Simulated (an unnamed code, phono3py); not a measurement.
### CeO2 (Fm-3m): solver, mesh and scattering choices in phono3py

It takes space group Fm-3m (No. 225, cubic). The conventional cell has a = 5.399 Å, b = 5.399 Å, c = 5.399 Å, α = 90.00°, β = 90.00°, γ = 90.00°. Ce has 8 O at 2.34 Å nearest. O has 4 Ce at 2.34 Å nearest. Farther neighbours and most contacts between anions are not listed.

```xyz
3
Lattice="0.0000 2.6993 2.6993 2.6993 0.0000 2.6993 2.6993 2.6993 0.0000" Properties=species:S:1:pos:R:3 pbc="T T T"
Ce    0.0000    0.0000    0.0000
O     1.3496    1.3496    1.3496
O     4.0489    4.0489    4.0489
```

| Property | Result |
| --- | --- |
| method | DFT PBEsol, scalar-relativistic, plane waves, PAW; PAW set soft_1; phono3py on the unnamed code's force constants (and 1 further level or step) |
| program | unnamed code and phono3py 4.10.0 |
| settings of one run | third order supercell 3×3×3, 6×6×6 supercell, pair cutoff 2.849 Å, dipole term on, q-mesh of the transport sums 19×19×19, isotopes natural, solver RTA, delta function tetrahedron |
| notes | The last step of the mesh series (19 to 23) moves κ at 300 K by +2.2 %, while the coarsest mesh gives 65 % of the densest value. A measured thermal conductivity near room temperature is 10.8 W/m/K (arXiv:1611.05481); the calculated 15.3 W/m/K differs by +42 %. Four-phonon, defect and boundary scattering, which are left out, would lower the calculated value; thermal expansion is left out too. |
| κ at 300 K, RTA, natural isotopes, mesh 19×19×19 | 15.6 W/m/K |
| κ at 300 K, RTA, pure, mesh 19×19×19 | 15.6 W/m/K |
| κ at 300 K, LBTE, mesh 15×15×15 | 15.3 W/m/K |
| κ at 300 K, with coherences, mesh 19×19×19 | 16.0 W/m/K |
| κ at 300 K, no dipole term, mesh 19×19×19 | 15.8 W/m/K |

On these constants κ of CeO2 at 300 K is 15.6 W/(m K) in the base run, by relaxation time; smearing and coherences move that between 15.4 and 16.0. The full solution gives 15.3 W/(m K) (phono3py, mesh 15×15×15). On the same constants and mesh the unnamed code's figure, which includes its coherence part, and phono3py's, which doesn't, differ by up to 8.3 %; with phono3py's own coherence part added, which is defined differently, the largest difference is 0.55 %.

Wall times in the study that this comes from, which may hold more runs than are used here (PBEsol, CeO2, 3 atoms in the unit cell, third-order supercell 3×3×3), on shared hosts:

| program | run | k-mesh | cutoff | q-mesh | supercell | dense mesh | hardware | runs | wall time |
| --- | --- | --- | --- | --- | --- | --- | --- | --- | --- |
| phono3py | three-phonon scattering from given force constants | – | – | – | 6×6×6 | 19×19×19 | 8 threads of AMD EPYC 7R43 (Zen 3) | 10 | 93 s to 2.1 min each |
| phono3py | three-phonon scattering from given force constants (altered settings) | – | – | – | 6×6×6 | 5×5×5 | 8 threads of AMD EPYC 7R43 (Zen 3) | 1 | 7 s |
| phono3py | three-phonon scattering from given force constants (altered settings) | – | – | – | 6×6×6 | 7×7×7 | 8 threads of AMD EPYC 7R43 (Zen 3) | 1 | 7.3 s |
| phono3py | three-phonon scattering from given force constants (altered settings) | – | – | – | 6×6×6 | 11×11×11 | 8 threads of AMD EPYC 7R43 (Zen 3) | 1 | 11 s |
| phono3py | three-phonon scattering from given force constants | – | – | – | 6×6×6 | 13×13×13 | 8 threads of AMD EPYC 7R43 (Zen 3) | 1 | 18 s |
| phono3py | three-phonon scattering from given force constants | – | – | – | 6×6×6 | 23×23×23 | 8 threads of AMD EPYC 7R43 (Zen 3) | 2 | 8.9 s to 4.7 min each |
| phono3py | three-phonon scattering from given force constants | – | – | – | 6×6×6 | 15×15×15 | 8 threads of AMD EPYC 7R43 (Zen 3) | 1 | 2.7 min |
| phono3py | three-phonon scattering from given force constants (altered settings) | – | – | – | 6×6×6 | – | 8 threads of AMD EPYC 7R43 (Zen 3) | 1 | 12 s |
| unnamed code | finite-displacement phonons and thermal conductivity | 12×12×12 | 420 eV | 6×6×6 | – | 19×19×19 | 1 × NVIDIA GB200 (shared by up to 2 runs) with 18 threads of Arm Neoverse V2 | 1 | 5.5 min |

Each time is that of one step. Some steps read the files of earlier runs, which need not all be listed here.

[Logs are printed without paths, hosts, clocks, repeated set-up lines and the standing remarks that a program may print on its own settings, such as how far it seeks lower states.]

[Hosts, paths, dates, database ids (printed as entryN), source tags and the programs' standing remarks are cut or masked in the printed files.]

[A step with changed settings may run another functional than the one named; its input shows which.]
